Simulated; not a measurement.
# SiO2 (P3_121): S_O, q = 0

How does the lattice of SiO2 (P3_121) respond to S_O at charge 0, and which states lie at the filling edge? The model is a cell of 72 host atoms with 1 O taken out and 1 S put in.

Main program and level: unnamed code; plane-wave PAW DFT, r2SCAN; relaxation and single points of a defect supercell.

## 1. The structure

The cell holds 72 atoms: 24 Si, 47 O and 1 S. Its edges and angles: a = 9.842 Å, b = 9.842 Å, c = 10.833 Å, α = 90.0°, β = 90.0°, γ = 120.0°. It derives from SiO2 (space group P3_121). Nearest the centre at fractional (0.293, 0.428, 0.559): S14 at 0.00 Å, Si10 at 1.61 Å, Si30 at 1.62 Å, O16 at 2.62 Å, O34 at 2.62 Å, O9 at 2.62 Å, O35 at 2.64 Å, O4 at 2.65 Å.

As a file:

```xyz
72
Lattice="9.8422 0.0000 0.0000 -4.9211 8.5236 0.0000 0.0000 0.0000 10.8331" Properties=species:S:1:pos:R:3 pbc="T T T"
Si    1.3066    2.2631    0.0000
Si   -1.1539    1.9987    3.6110
Si    2.3079    0.0000    1.8055
O     0.3072    1.7610    4.2497
O     0.7818    3.6474    0.6387
O    -1.0891    3.1152    2.4442
O     1.3715    1.1466    1.1668
O     3.2424    0.6144    2.9723
O     2.7678    2.5008    4.7778
Si    1.3066    2.2631    5.4165
Si   -1.1539    1.9987    9.0276
Si    2.3079    0.0000    7.2220
O     0.3072    1.7610    9.6663
S     0.7818    3.6474    6.0552
O    -1.0891    3.1152    7.8608
O     1.3715    1.1466    6.5833
O     3.2424    0.6144    8.3889
O     2.7678    2.5008   10.1944
Si   -1.1539    6.5249    0.0000
Si   -3.6145    6.2605    3.6110
Si   -0.1527    4.2618    1.8055
O    -2.1533    6.0228    4.2497
O    -1.6787    7.9092    0.6387
O    -3.5496    7.3770    2.4442
O    -1.0891    5.4084    1.1668
O     0.7818    4.8762    2.9723
O     0.3072    6.7626    4.7778
Si   -1.1539    6.5249    5.4165
Si   -3.6145    6.2605    9.0276
Si   -0.1527    4.2618    7.2220
O    -2.1533    6.0228    9.6663
O    -1.6787    7.9092    6.0552
O    -3.5496    7.3770    7.8608
O    -1.0891    5.4084    6.5833
O     0.7818    4.8762    8.3889
O     0.3072    6.7626   10.1944
Si    6.2277    2.2631    0.0000
Si    3.7672    1.9987    3.6110
Si    7.2290    0.0000    1.8055
O     5.2283    1.7610    4.2497
O     5.7029    3.6474    0.6387
O     3.8320    3.1152    2.4442
O     6.2926    1.1466    1.1668
O     8.1635    0.6144    2.9723
O     7.6889    2.5008    4.7778
Si    6.2277    2.2631    5.4165
Si    3.7672    1.9987    9.0276
Si    7.2290    0.0000    7.2220
O     5.2283    1.7610    9.6663
O     5.7029    3.6474    6.0552
O     3.8320    3.1152    7.8608
O     6.2926    1.1466    6.5833
O     8.1635    0.6144    8.3889
O     7.6889    2.5008   10.1944
Si    3.7672    6.5249    0.0000
Si    1.3066    6.2605    3.6110
Si    4.7684    4.2618    1.8055
O     2.7678    6.0228    4.2497
O     3.2424    7.9092    0.6387
O     1.3715    7.3770    2.4442
O     3.8320    5.4084    1.1668
O     5.7029    4.8762    2.9723
O     5.2283    6.7626    4.7778
Si    3.7672    6.5249    5.4165
Si    1.3066    6.2605    9.0276
Si    4.7684    4.2618    7.2220
O     2.7678    6.0228    9.6663
O     3.2424    7.9092    6.0552
O     1.3715    7.3770    7.8608
O     3.8320    5.4084    6.5833
O     5.7029    4.8762    8.3889
O     5.2283    6.7626   10.1944
```

Known beforehand: the electronic dielectric constant, (2.49, 2.49, 2.52), and the static one, (4.64, 4.64, 4.86), computed on the host (DFPT, PBEsol, on the r2SCAN cell), and a cell off the functional's own equilibrium shifts the ionic part.

The cell's shortest repeat is 9.8 Å.

## 2. Geometry, r2SCAN

Each atom starts 0.05 Å or so off its site in a random direction. Forces are taken at one point at (¼, ¼, ¼).

Contents of q0.relax/input.yaml:

```yaml
crystal:
  lattice:
    - [4.92110207, 0.0, 0.0]
    - [-2.46055103, 4.2617994, 0.0]
    - [0.0, 0.0, 5.41653476]
  atoms:
    - { symbol: Si, position: [0.53102872, 0.53102872, 0.0] }
    - { symbol: Si, position: [0.0, 0.46897128, 0.66666667] }
    - { symbol: Si, position: [0.46897128, 0.0, 0.33333333] }
    - { symbol: O, position: [0.26903805, 0.413213, 0.78458424] }
    - { symbol: O, position: [0.586787, 0.85582505, 0.11791757] }
    - { symbol: O, position: [0.14417495, 0.73096195, 0.4512509] }
    - { symbol: O, position: [0.413213, 0.26903805, 0.21541576] }
    - { symbol: O, position: [0.73096195, 0.14417495, 0.5487491] }
    - { symbol: O, position: [0.85582505, 0.586787, 0.88208243] }
  supercell: [2, 2, 2]
  defects: [{ substitution: { at: 13, symbol: S } }]
basis:
  ecutwfc: 500
  xc_grid: 2
hamiltonian:
  xc: r2scan
  pseudopotentials: { kind: paw, paw: { folder: soft_1 } }
kpoints:
  mp_grid: { grid: [1, 1, 1], shift: [0.25, 0.25, 0.25] }
scf:
  occupations: { method: fixed }
  max_iter: 100
output:
  forces: true
  charged_corrections: { epsilon: [2.49, 2.49, 2.52], static_epsilon: [4.64, 4.64, 4.86] }
relax:
  f_tol: 0.02
  max_steps: 80
  random_displacement: { amplitude: 0.05, seed: 2832 }
checkpoint:
  write: "../q0.relax.run"
  compress: false
  write_wavefunctions: true
  write_every: 100000
```

Launch:

```bash
$ dft run input.yaml --threads 4 --pin off --max-ram 7536MiB --backend cpu --events-out ev --progress --plain --runs-dir out
```

Numbers of over 12 decimals in the logs are rounded to 6 here.

Log:

```text
[... repeated set-up lines and file paths are left out, and long positions are rounded to six places ...]
Engine: dft, aarch64-unknown-linux-gnu
Pseudopotentials: kind: paw
Pseudopotential: Si, paw, valence charge 4, recommended cutoff 500 eV (meta_gga), soft_1/Si.paw
Pseudopotential: O, paw, valence charge 6, recommended cutoff 500 eV (meta_gga), soft_1/O.paw
Pseudopotential: S, paw, valence charge 6, recommended cutoff 500 eV (meta_gga), soft_1/S.paw
Functional definition: r2SCAN
  parameter k0 = 0.174
  parameter k1 = 0.065
  parameter a1 = 4.9479
  exchange = r2scan_x(k0 = k0, k1 = k1, a1 = a1)
  correlation = r2scan_c
Crystal: 72 atoms, lattice volume = 908.797 Å³
Basis set: ecut = 500 eV, 23025 PW (Γ), exchange–correlation on 144×144×160 points (8 copies of the dense FFT grid, shifted against one another)
Bands: 264, of which v1, the nominal top of the filled ones, is band 192 counted from 1 (191 counted from 0)
Symmetry: 1 space group operations
k-points: 1
Non-local potential: Si, projectors of the file, l = 0: 2, l = 1: 2, l = 2: 1
Non-local potential: O, projectors of the file, l = 0: 2, l = 1: 2, l = 2: 1
Non-local potential: S, projectors of the file, l = 0: 2, l = 1: 2, l = 2: 1
PAW form: soft (Blöchl's): semilocal exchange-correlation on the pseudo side does not see the compensation charge
PAW frozen core: Si, regenerated for the run's functional (the file was generated under x = pbe(κ = 0.804, μ = 0.219515), c = pbe(β = 0.066725))
PAW frozen core: O, regenerated for the run's functional (the file was generated under x = pbe(κ = 0.804, μ = 0.219515), c = pbe(β = 0.066725))
PAW frozen core: S, regenerated for the run's functional (the file was generated under x = pbe(κ = 0.804, μ = 0.219515), c = pbe(β = 0.066725))
PAW one-centre angular grid: Si, 302 points (default); XC on 160 Gauss nodes
PAW one-centre angular grid: O, 302 points (default); XC on 160 Gauss nodes
PAW one-centre angular grid: S, 302 points (default); XC on 160 Gauss nodes
Initial density: superposition of atomic densities (chi_scale 0.1, normalization cell, long waves kept (reshape's long-wave potential 0.36 eV rms))
Initial wavefunctions: pseudopotential atomic-orbital guess
Functional: x = r2scan, c = r2scan; τ floored in thin density (d = 2e-4 eV/Å³)
SCF iter   1: F=—  HF=-43075.520109 eV  |F-HF|=—  |Δ(HF+E_count)|=         —  Δρ=1.29e-1  dr2=1.40e2  dr2_τ=1.63e1  ethr=3.10e-3  ⟨swp⟩=8.0  Hψ=1017  notcnv=0  defer=70
preconditioner: auto → Resta (q_TF=auto, 2.363 Å⁻¹)  ε∞=2.6  [insulator: Δε(μ)=6.691 eV  Ē_g=19.079 eV  n_scr=212 (ndim 8)  ℏωp=24.1 eV  f_vac=0.003  ε∞_Penn≈2.6]
SCF iter   2: F=—  HF=-43043.243397 eV  |F-HF|=—  |Δ(HF+E_count)|=    3.23e1  Δρ=4.44e-2  dr2=9.96e0  dr2_τ=2.76e0  ethr=3.10e-3  ⟨swp⟩=4.0  Hψ=617  notcnv=0  defer=70
SCF iter   3: F=—  HF=-43045.724945 eV  |F-HF|=—  |Δ(HF+E_count)|=    2.48e0  Δρ=2.13e-2  dr2=2.45e0  dr2_τ=1.62e-1  ethr=2.59e-3  ⟨swp⟩=4.0  Hψ=631  notcnv=0  defer=69
SCF iter   4: F=—  HF=-43046.114955 eV  |F-HF|=—  |Δ(HF+E_count)|=   3.90e-1  Δρ=2.52e-3  dr2=3.72e-2  dr2_τ=5.75e-3  ethr=6.37e-4  ⟨swp⟩=4.0  Hψ=351  notcnv=0  defer=70
SCF iter   5: F=—  HF=-43046.131832 eV  |F-HF|=—  |Δ(HF+E_count)|=   1.69e-2  Δρ=1.45e-3  dr2=1.32e-2  dr2_τ=1.75e-3  ethr=9.68e-6  ⟨swp⟩=4.0  Hψ=474  notcnv=0  defer=70
SCF iter   6: F=—  HF=-43046.130003 eV  |F-HF|=—  |Δ(HF+E_count)|=   1.83e-3  Δρ=2.38e-4  dr2=4.92e-4  dr2_τ=5.17e-5  ethr=3.43e-6  ⟨swp⟩=3.0  Hψ=394  notcnv=0  defer=70
SCF iter   7: F=—  HF=-43046.131100 eV  |F-HF|=—  |Δ(HF+E_count)|=   1.10e-3  Δρ=7.01e-5  dr2=2.95e-5  dr2_τ=3.96e-6  ethr=1.28e-7  ⟨swp⟩=2.0  Hψ=409  notcnv=0  defer=70
SCF iter   8: F=-43046.131119 eV  HF=-43046.131121 eV  |F-HF|=2.07e-6  |Δ(HF+E_count)|=   2.13e-5  Δρ=2.99e-5  dr2=5.68e-6  dr2_τ=6.93e-7  ethr=2.60e-9  ⟨swp⟩=5.0  Hψ=988  notcnv=0
SCF 1 converged in 8 iterations: F = -43046.131119 eV  dr2 = 5.68e-6
  greatest PAW one-centre occupation: 0.995 electrons in one spin orbital (limit 2), on the S atom at site 13 (counted from 0), in its partial waves of l = 1
relax step   1: F+E_penalty+E_count = -43046.13111922 eV  Δ(F+E_penalty+E_count) = +0.000e0 eV  max|allowed force component| = 2.129e1 eV/Å  Δτ_max = 0.0000 Å  (8 SCF iters, dr2 threshold 1.00e-5 eV, accepted)
[... the SCF cycles and remarks between the steps are left out from here to the last step ...]
relax step   2: F+E_penalty+E_count = -43054.55439991 eV  Δ(F+E_penalty+E_count) = -8.423e0 eV  max|allowed force component| = 5.708e0 eV/Å  Δτ_max = 0.1947 Å  (6 SCF iters, dr2 threshold 1.00e-4 eV, accepted)
relax step   3: F+E_penalty+E_count = -43056.94093472 eV  Δ(F+E_penalty+E_count) = -2.387e0 eV  max|allowed force component| = 2.016e0 eV/Å  Δτ_max = 0.1949 Å  (5 SCF iters, dr2 threshold 1.00e-4 eV, accepted)
relax step   4: F+E_penalty+E_count = -43057.54223874 eV  Δ(F+E_penalty+E_count) = -6.013e-1 eV  max|allowed force component| = 9.542e-1 eV/Å  Δτ_max = 0.1987 Å  (5 SCF iters, dr2 threshold 1.00e-4 eV, accepted)
relax step   5: F+E_penalty+E_count = -43057.86216452 eV  Δ(F+E_penalty+E_count) = -3.199e-1 eV  max|allowed force component| = 5.775e-1 eV/Å  Δτ_max = 0.2000 Å  (6 SCF iters, dr2 threshold 1.00e-4 eV, accepted)
relax step   6: F+E_penalty+E_count = -43057.91970834 eV  Δ(F+E_penalty+E_count) = -5.754e-2 eV  max|allowed force component| = 3.841e-1 eV/Å  Δτ_max = 0.2000 Å  (6 SCF iters, dr2 threshold 7.48e-5 eV, accepted)
relax step   7: F+E_penalty+E_count = -43057.93629555 eV  Δ(F+E_penalty+E_count) = -1.659e-2 eV  max|allowed force component| = 4.898e-2 eV/Å  Δτ_max = 0.0393 Å  (6 SCF iters, dr2 threshold 5.40e-5 eV, accepted)
SCF iter   1: F=—  HF=-43057.934148 eV  |F-HF|=—  |Δ(HF+E_count)|=         —  Δρ=8.98e-4  dr2=5.38e-3  dr2_τ=6.63e-2  ethr=1.36e-5  ⟨swp⟩=6.0  Hψ=526  notcnv=0  defer=70
SCF iter   2: F=—  HF=-43057.937051 eV  |F-HF|=—  |Δ(HF+E_count)|=   2.90e-3  Δρ=5.39e-4  dr2=2.02e-3  dr2_τ=7.77e-5  ethr=1.40e-6  ⟨swp⟩=2.0  Hψ=456  notcnv=0  defer=70
SCF iter   3: F=—  HF=-43057.936644 eV  |F-HF|=—  |Δ(HF+E_count)|=   4.06e-4  Δρ=1.98e-4  dr2=2.15e-4  dr2_τ=3.73e-5  ethr=5.25e-7  ⟨swp⟩=2.0  Hψ=373  notcnv=0  defer=70
SCF iter   4: F=—  HF=-43057.936631 eV  |F-HF|=—  |Δ(HF+E_count)|=   1.37e-5  Δρ=8.30e-5  dr2=3.03e-5  dr2_τ=3.10e-6  ethr=5.61e-8  ⟨swp⟩=2.0  Hψ=330  notcnv=0  defer=67
SCF iter   5: F=—  HF=-43057.937381 eV  |F-HF|=—  |Δ(HF+E_count)|=   7.50e-4  Δρ=3.07e-5  dr2=7.20e-6  dr2_τ=9.71e-7  ethr=7.89e-9  ⟨swp⟩=2.0  Hψ=380  notcnv=0  defer=66
SCF iter   6: F=—  HF=-43057.937379 eV  |F-HF|=—  |Δ(HF+E_count)|=   1.52e-6  Δρ=9.13e-6  dr2=5.92e-7  dr2_τ=2.06e-8  ethr=1.88e-9  ⟨swp⟩=2.0  Hψ=330  notcnv=0  defer=66
SCF iter   7: F=-43057.937379 eV  HF=-43057.937379 eV  |F-HF|=7.61e-9  |Δ(HF+E_count)|=   1.89e-7  Δρ=1.88e-6  dr2=2.48e-8  dr2_τ=2.71e-9  ethr=2.60e-11  ⟨swp⟩=5.0  Hψ=988  notcnv=0
SCF 8 converged in 7 iterations: F = -43057.937379 eV  dr2 = 2.48e-8
relax step   8: F+E_penalty+E_count = -43057.93737928 eV  Δ(F+E_penalty+E_count) = -1.084e-3 eV  max|allowed force component| = 1.791e-2 eV/Å  Δτ_max = 0.0150 Å  (7 SCF iters, accepted)
NSCF: frozen V_eff on 1 k-points
the band table was solved once a step of the walk had ended and its energy, with any forces and stress, was formed, with the checks that follow a solve (1462 applications of the Hamiltonian). They found nothing against the state; [...]
iter 1 solved again at ethr=6.46e-12 eV; its pass at ethr=3.10e-3 eV (dr2=2.48e-8 eV) is discarded
SCF iter   1: F=—  HF=-43057.937379 eV  |F-HF|=—  |Δ(HF+E_count)|=         —  Δρ=1.88e-6  dr2=2.47e-8  dr2_τ=2.71e-9  ethr=6.46e-12  ⟨swp⟩=1.0  Hψ=734  notcnv=0
SCF iter   2: F=-43057.937379 eV  HF=-43057.937379 eV  |F-HF|=2.08e-9  |Δ(HF+E_count)|=  3.93e-10  Δρ=5.12e-7  dr2=3.19e-9  dr2_τ=4.25e-10  ethr=6.44e-12  ⟨swp⟩=4.0  Hψ=748  notcnv=0
SCF 9 converged in 2 iterations: F = -43057.937379 eV  dr2 = 3.19e-9
NSCF: frozen V_eff on 1 k-points
the band table was solved once a step of the walk had ended and its energy, with any forces and stress, was formed, with the checks that follow a solve (932 applications of the Hamiltonian). They found nothing against the state; [...]
SCF converged after 2 iterations
Free energy (F): -43057.937379 eV
Harris-Foulkes:  -43057.937379 eV  (|F-HF|=2.08e-9)
Internal energy: -43057.937379 eV  (E = F + TS)
E sigma→0 (E₀):  -43057.937379 eV
Fermi energy:    3.542755 eV
--- Per-component energies (eV) ---
  E_band       = -1865.063120
  E_kinetic    = 9340.416244
  E_local      = -23056.086288  (includes V_loc(G=0)·N_el)
  E_nonlocal   = 2974.466501
  E_hartree    = 8468.809341
  E_xc         = -4737.108606
  E_vxc        = -6212.545820  (∫ρ·V_xc dr)
  E_paw        = -20856.591338  (= ΣΔE_a)
  E_vpaw       = -2235.218240  (= ΣTr[D̂ρ^β])
  E_aug_tail   = 0.013285  (compensation charges beyond the density's cutoff)
  E_vtau       = 386.272497  (kinetic-family band-sum trace: ∫τ·v_τ [+ j·A + Jᵃ·Aᵃ] dr)
  E_ewald      = -15188.411124
  E_core_change = -3.445394  (= ΣΔE_core)
  E_smearing   = -0.000000  (= −TS)
  E_closure    = -0.000000  (closes the sum)
  Σ components = -43057.937379   (vs F -43057.937379, Δ=0.00e0)
--- Forces (eV/Å), atoms counted from 1 ---
  atom   1  Si     0.00275851    -0.00187306     0.00451856
  atom   2  Si     0.00387025     0.00153560     0.01012434
  [... 1 atom left out ...]
  atom   4  O     -0.00525488    -0.00199042    -0.00766511
  [... 4 atoms left out ...]
  atom   9  O     -0.00615163    -0.00296262    -0.00049564
  atom  10  Si    -0.00211142     0.01348879     0.00019588
  [... 3 atoms left out ...]
  atom  14  S      0.00633912    -0.00218563    -0.00527672
  atom  15  O      0.00265090     0.00573811     0.00273299
  atom  16  O      0.00824115    -0.01156196     0.00299962
  [... 9 atoms left out ...]
  atom  26  O     -0.00508767     0.00362453    -0.00387843
  [... 3 atoms left out ...]
  atom  30  Si    -0.00164494    -0.01319368    -0.01020634
  [... 3 atoms left out ...]
  atom  34  O      0.00062645     0.00049799     0.00226538
  atom  35  O     -0.00187023     0.00013133     0.00236579
  [... 37 atoms left out ...]
  max |Σ_I F_I| component: 3.15e-4 eV/Å
--- Band table (eV) ---
  k-point 0: bands = ["-18.0459", "-17.9102", "-17.8741", "-17.8211", [... 256 left out ...] "14.9946", "15.0231", "15.0756", "15.0984"]
--- Relaxed structure (8 steps of the walk, 8 accepted, 0 SCFs on fresh bases) ---
  F+E_penalty+E_count = -43057.93737928 eV   max|allowed force component| = 1.791e-2 eV/Å
  atoms:
    - { symbol: Si, position: [0.266783, 0.271537, 0.000473] }
    - { symbol: Si, position: [0.005628, 0.233942, 0.333041] }
    [... 1 atom left out ...]
    - { symbol: O, position: [0.135155, 0.194811, 0.387397] }
    [... 4 atoms left out ...]
    - { symbol: O, position: [0.418900, 0.247452, 0.441836] }
    - { symbol: Si, position: [0.264737, 0.244471, 0.495047] }
    [... 3 atoms left out ...]
    - { symbol: S, position: [0.362235, 0.476772, 0.547459] }
    - { symbol: O, position: [0.066510, 0.360252, 0.721759] }
    - { symbol: O, position: [0.192320, 0.125536, 0.610310] }
    [... 9 atoms left out ...]
    - { symbol: O, position: [0.375113, 0.581559, 0.270861] }
    [... 3 atoms left out ...]
    - { symbol: Si, position: [0.227285, 0.511448, 0.677932] }
    [... 3 atoms left out ...]
    - { symbol: O, position: [0.195754, 0.642296, 0.615014] }
    - { symbol: O, position: [0.342232, 0.580555, 0.796288] }
    [... 37 atoms left out ...]
```

It took 2.1 min on 4 threads of Arm Neoverse V2, shared host; peak memory 2.1 GiB.

Relaxation path:

```
step  energy less that of the first step (eV)  largest force component (eV/Å)
   1                                   0.0000                         21.2939
   2                                  -8.4233                          5.7079
   3                                 -10.8098                          2.0155
   4                                 -11.4111                          0.9542
   5                                 -11.7310                          0.5775
   6                                 -11.7886                          0.3841
   7                                 -11.8052                          0.0490
   8                                 -11.8063                          0.0179
```

The atoms that moved most (Å, from the sites as typed, ahead of the random displacement, the mean shift of all atoms taken out):

```
atom      dx      dy      dz  length
 S14   0.433   0.415  -0.130   0.613
  O9   0.133  -0.393   0.004   0.415
 O35  -0.275   0.071   0.232   0.367
  O8   0.173  -0.093  -0.180   0.266
 O23  -0.176   0.002  -0.151   0.232
Si10   0.092  -0.181  -0.059   0.211
Si38   0.135  -0.146  -0.060   0.207
 O40   0.156  -0.090  -0.090   0.201
```

The largest force component ends at 0.0179 eV/Å, within the tolerance of 0.02 eV/Å. The energy fell by 11.81 eV, counted from the randomly displaced start.

Neighbours of S14 at the end:

```
atom  distance (Å)
Si10         2.068
Si30         2.081
  O9         2.824
 O34         2.923
 O35         2.924
 O16         3.071
  O4         3.082
 O27         3.086
 O70         3.093
 O58         3.095
```

[end of part 1 of 2]

[Logs are printed without paths, hosts, clocks, repeated set-up lines and the standing remarks that a program may print on its own settings, such as how far it seeks lower states.]

[Hosts, paths, dates, database ids (printed as entryN), source tags and the programs' standing remarks are cut or masked in the printed files.]

[A defect's name tells the site on which it was built; relaxed atoms can leave that site.]

[For some hosts the program warned that the k-mesh of the response run may be too coarse for force constants and the static dielectric constant; such warnings are not shown here.]
